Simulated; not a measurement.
## CaCo2P2: which magnetic order is lowest

Does CaCo2P2 prefer parallel or opposed moments?

Main program and level: unnamed code; PBE; plane-wave spin-polarised DFT, collinear, PAW, self-consistent single point; PAW set soft_1.

Experimental background.

“Physical Properties of Metallic Antiferromagnetic CaCo1.86As2 Single Crystals” (2014, arxiv:1402.6725) quotes from earlier work for CaCo2P2, ThCr2Si2-type (literature value): moment (ordered moment per Co, in ab plane) 0.32 ± 0.02 μB [Literature value cited for comparison].

Most raw output is cut from this account.

In doubt: warnings of the run leave room for a lower electronic state (steps 3, 4), so energies may not be the lowest and differences between runs may mislead.

### Step 1. The starting structure

It takes space group I4/mmm (No. 139, tetragonal). Conventional cell: a = 3.846 Å, b = 3.846 Å, c = 9.520 Å, α = 90.00°, β = 90.00°, γ = 90.00°. Nearest to Ca lie 10 P at 3.00 to 3.48 Å and 8 Co at 3.06 Å. Nearest to Co lie 4 P at 2.22 Å and 4 Co at 2.72 Å and 4 Ca at 3.06 Å. Nearest to P lie 4 Co at 2.22 Å and 5 P at 2.56 to 3.50 Å and 5 Ca at 3.00 to 3.48 Å. Farther neighbours are not listed.

### Step 2. Run 1 (ferro ++)

The density is converged from the given moments; the state reached depends on that start.

All moments start parallel, the simplest order.

Input file input.yaml:

```yaml
crystal:
  lattice:
    - [-1.922761238, 1.922761238, 4.7599417036]
    - [1.922761238, -1.922761238, 4.7599417036]
    - [1.922761238, 1.922761238, -4.7599417036]
  atoms:
    - { symbol: Ca, position: [0.0, 0.0, 0.0] }
    - { symbol: Co, position: [0.25, 0.75, 0.5], spin: 2.0 }
    - { symbol: Co, position: [0.75, 0.25, 0.5], spin: 2.0 }
    - { symbol: P, position: [0.6343299, 0.6343299, 0.0] }
    - { symbol: P, position: [0.3656701, 0.3656701, 0.0] }
magnetization:
  spin_polarized: true
kpoints:
  mp_grid: { grid: [12, 12, 12] }
hamiltonian:
  xc: pbe
  pseudopotentials: { kind: paw, paw: { folder: soft_1 } }
scf:
  occupations: { method: fermi_dirac, width: 0.05 }
  lower_state_search: "off"
checkpoint:
  write: ground.run
  compress: false
  write_wavefunctions: false
  write_every: 100000
```

On the command line:

```console
> dft run input.yaml --threads 4 --pin off --max-ram 8192MiB --backend cpu --events-out ev --progress --plain --runs-dir out
```

It took 16 s on 4 threads of AMD EPYC 7B13 (Zen 3), shared host; peak memory 0.81 GiB.

Site moment by atom:

| atom | site moment (μB) |
| --- | --- |
| Ca1 | 0.007 |
| Co2 | 0.579 |
| Co3 | 0.579 |
| P4 | 0.007 |
| P5 | 0.007 |

The run ends ferromagnetic, with moments up to 0.579 μB.

### Step 3. Run 2 (antiferro +−)

Opposed moments come next; the k mesh has the same density, so that energies compare.

Changes to input.yaml since step 2:

```diff
@@ -8,3 +8,3 @@
     - { symbol: Co, position: [0.25, 0.75, 0.5], spin: 2.0 }
-    - { symbol: Co, position: [0.75, 0.25, 0.5], spin: 2.0 }
+    - { symbol: Co, position: [0.75, 0.25, 0.5], spin: -2.0 }
     - { symbol: P, position: [0.6343299, 0.6343299, 0.0] }
```

Wall time 30 s (4 threads); peak memory 0.84 GiB; 1.9 min of CPU time.

The site moment vanishes on all atoms.

The run ends non-magnetic by the rule used here (no moment over 0.15 μB; the largest is 0.000), 15.5 meV an atom above the first run in free energy.

### Step 4. Order 3, typed as antiferro q=(1/2,1/2,1/2) +−−+

Wavevectors q are in fractions of the reciprocal vectors of the first cell as typed.

This order needs a doubled cell of 10 atoms.

input.yaml, the sections that differ from step 3:

```yaml
crystal:
  lattice:
    - [-3.845522476, 3.845522476, 9.5198834072]
    - [0.0, 0.0, 9.5198834072]
    - [0.0, 3.845522476, 0.0]
  atoms:
    - { symbol: Ca, position: [0.0, 0.0, 0.0] }
    - { symbol: Ca, position: [0.5, 0.0, 0.0] }
    - { symbol: Co, position: [0.5, 0.75, 0.5], spin: 2.0 }
    - { symbol: Co, position: [0.0, 0.75, 0.5], spin: -2.0 }
    - { symbol: Co, position: [0.0, 0.25, 0.5], spin: -2.0 }
    - { symbol: Co, position: [0.5, 0.25, 0.5], spin: 2.0 }
    - { symbol: P, position: [0.0, 0.6343299, 0.0] }
    - { symbol: P, position: [0.5, 0.6343299, 0.0] }
    - { symbol: P, position: [0.0, 0.3656701, 0.0] }
    - { symbol: P, position: [0.5, 0.3656701, 0.0] }
kpoints:
  mp_grid: { grid: [6, 12, 12] }
# magnetization, hamiltonian, scf, checkpoint: as in step 3
```

Run time: 51 s. Hardware: 4 threads; peak memory 1.5 GiB.

The site moment vanishes on all atoms.

The run ends non-magnetic by the rule used here (no moment over 0.15 μB; the largest is 0.000), 15.5 meV an atom above the first run in free energy.

### Step 5. Run 4 (antiferro q=(1/2,1/2,1/2) +−+−)

The cell is doubled to 10 atoms to hold this order.

Changes to input.yaml since step 4:

```diff
@@ -10,4 +10,4 @@
     - { symbol: Co, position: [0.0, 0.75, 0.5], spin: -2.0 }
-    - { symbol: Co, position: [0.0, 0.25, 0.5], spin: -2.0 }
-    - { symbol: Co, position: [0.5, 0.25, 0.5], spin: 2.0 }
+    - { symbol: Co, position: [0.0, 0.25, 0.5], spin: 2.0 }
+    - { symbol: Co, position: [0.5, 0.25, 0.5], spin: -2.0 }
     - { symbol: P, position: [0.0, 0.6343299, 0.0] }
```

The job ended after 49 s (4 threads; peak memory 1.5 GiB; 3.2 min of CPU time).

The run ends antiferromagnetic, with moments up to 0.563 μB, 0.662 meV an atom above the first run in free energy.

### Step 6. Run 5 (antiferro q=(0,0,1/2) +−−+)

This order needs a doubled cell of 10 atoms.

This run holds the same structure in another cell (a 10.964 → 5.482 Å, b 9.520 → 5.482 Å, c 3.846 → 10.964 Å, α 90.0 → 138.9°, β 69.5 → 138.9°, γ 29.7 → 59.5°).

input.yaml, the sections that differ from step 5:

```yaml
crystal:
  lattice:
    - [-1.922761238, 1.922761238, 4.7599417036]
    - [1.922761238, -1.922761238, 4.7599417036]
    - [3.845522476, 3.845522476, -9.5198834072]
  atoms:
    - { symbol: Ca, position: [0.0, 0.0, 0.0] }
    - { symbol: Ca, position: [0.0, 0.0, 0.5] }
    - { symbol: Co, position: [0.25, 0.75, 0.25], spin: 2.0 }
    - { symbol: Co, position: [0.25, 0.75, 0.75], spin: -2.0 }
    - { symbol: Co, position: [0.75, 0.25, 0.25], spin: -2.0 }
    - { symbol: Co, position: [0.75, 0.25, 0.75], spin: 2.0 }
    - { symbol: P, position: [0.6343299, 0.6343299, 0.0] }
    - { symbol: P, position: [0.6343299, 0.6343299, 0.5] }
    - { symbol: P, position: [0.3656701, 0.3656701, 0.0] }
    - { symbol: P, position: [0.3656701, 0.3656701, 0.5] }
kpoints:
  mp_grid: { grid: [12, 12, 6] }
# magnetization, hamiltonian, scf, checkpoint: as in step 5
```

It took 27 s on 4 threads; peak memory 1.8 GiB; 1.8 min of CPU time.

The run ends antiferromagnetic, with moments up to 0.387 μB, 11.5 meV an atom above the first run in free energy.

### Step 7. Start 6: antiferro q=(0,0,1/2) +−+−

This order needs a doubled cell of 10 atoms.

Changes to input.yaml since step 6:

```diff
@@ -10,4 +10,4 @@
     - { symbol: Co, position: [0.25, 0.75, 0.75], spin: -2.0 }
-    - { symbol: Co, position: [0.75, 0.25, 0.25], spin: -2.0 }
-    - { symbol: Co, position: [0.75, 0.25, 0.75], spin: 2.0 }
+    - { symbol: Co, position: [0.75, 0.25, 0.25], spin: 2.0 }
+    - { symbol: Co, position: [0.75, 0.25, 0.75], spin: -2.0 }
     - { symbol: P, position: [0.6343299, 0.6343299, 0.0] }
```

Wall time 31 s (4 threads); peak memory 1.8 GiB; 2 min of CPU time.

The run ends antiferromagnetic, with moments up to 0.383 μB, 11.7 meV an atom above the first run in free energy.

### Step 8. The states side by side

Lowest of the starts tried; no proof of the ground state; «order kept» is no where a typed moment turned over or fell under 0.15 μB. Ranking, by row:

| typed order | final state | order kept | energy over the lowest (meV an atom) | energy (meV a magnetic atom) | largest moment (μB) | net moment (μB a cell) | atoms |
| --- | --- | --- | --- | --- | --- | --- | --- |
| ferro ++ | ferromagnetic | yes | 0 | 0 | 0.579 | 1.183 | 5 |
| antiferro q=(1/2,1/2,1/2) +-+- | antiferromagnetic | yes | 0.662 | 1.656 | 0.563 | 0 | 10 |
| antiferro q=(0,0,1/2) +--+ | antiferromagnetic | yes | 11.5 | 28.76 | 0.387 | 0 | 10 |
| antiferro q=(0,0,1/2) +-+- | antiferromagnetic | yes | 11.71 | 29.28 | 0.383 | 0 | 10 |
| antiferro q=(1/2,1/2,1/2) +--+ | non-magnetic | no | 15.5 | 38.74 | 0 | 0 | 10 |
| antiferro +- | non-magnetic | no | 15.5 | 38.74 | 0 | 0 | 5 |

### Step 9. Check by the couplings

Couplings from a run on the lowest state (constrained moments), the nearest shells, then any above a tenth of the largest J:

| pair | distance (Å) | mean J (meV) | range within the shell (meV) |
| --- | --- | --- | --- |
| Co–Co | 2.72 | 7.78 | 0 |
| Co–Co | 3.85 | -0.704 | 0 |
| Co–Co | 4.76 | 0.176 | 0 |
| Co–Co | 5.44 | 2.62 | 0 |
| Co–Co | 5.48 | -0.0370 | 0 |
| Co–Co | 6.08 | -0.355 | 0 |
| Co–Co | 6.12 | 0.0932 | 0.28 |
| Co–Co | 7.23 | 0.0668 | 0 |

With E = −Σ J e·e over ordered pairs, summed pair by pair out to 11.54 Å, the orders cost (meV a magnetic atom):

| typed order | self-consistent | from the couplings |
| --- | --- | --- |
| ferro ++ | 0.0 | 0.0 |
| antiferro q=(1/2,1/2,1/2) +-+- | 1.7 | 2.5 |
| antiferro q=(0,0,1/2) +--+ | 28.8 | 24.8 |
| antiferro q=(0,0,1/2) +-+- | 29.3 | 24.8 |

### Step 10. What came out

| Item | Value |
| --- | --- |
| lowest state found | ferromagnetic (typed ferro ++) |
| largest site moment in that state | 0.579 μB |
| net moment a cell in that state | 1.18 μB |
| next state | antiferromagnetic, 1.66 meV a magnetic atom higher |

What this shows: Of the runs that finished, the ferromagnetic state from the start «ferro ++» lies lowest, with moments up to 0.579 μB, 1.7 meV a magnetic atom below the next, an antiferromagnetic state. The two lowest states lie so close that the mesh, the functional or spin–orbit coupling could swap them. 2 of 6 starts lost or turned typed moments, so their energies belong to the state reached, not the one typed. A coupling run on the lowest state with moments reads a negative rotation (-0.52 meV a cell at q = (0.08, 0.08, -0.08) of its cell, a point of a coarse mesh), so another order, collinear or not, may lie lower; for orders in the ranking the self-consistent energies outweigh this reading. The couplings rank the orders otherwise than the self-consistent runs; why was not tested.

To bear in mind: Only free energies at a smearing of 0.05 eV are compared; with states at the Fermi level the differences shift at zero width. Only 5 distinct collinear end states were compared; further patterns, canted and longer-period orders are not in the ranking. Computed site moments are spin alone, inside a sphere; measured ones hold the orbital part as well. The cell is a computed entry of a database, at its computed volume; whether it is the phase that this substance takes at low temperature was not checked, so the results belong to this structure alone. The program's own search for lower states was off in the run that this rests on.

Calculation against experiment:

| quantity | measured | PBE |
| --- | --- | --- |
| moment (Co) (μB) | 0.32 | 0.58 (+81.0 %) |

Measured values from arxiv:1402.6725 (2014).

Verdict: The moment is off by +81.0 %. No cell relaxation is part of this session.

[Logs and program files are shortened in this print: banners, set-up blocks, solver, clock and traceback lines can be left out without a mark of their own.]

[Logs are printed without paths, hosts, clocks, repeated set-up lines and the standing remarks that a program may print on its own settings, such as how far it seeks lower states.]

[Hosts, paths, dates, database ids (printed as entryN), source tags and the programs' standing remarks are cut or masked in the printed files.]

[Where a cell is said to come from a database of computed structures, the database is the Materials Project.]
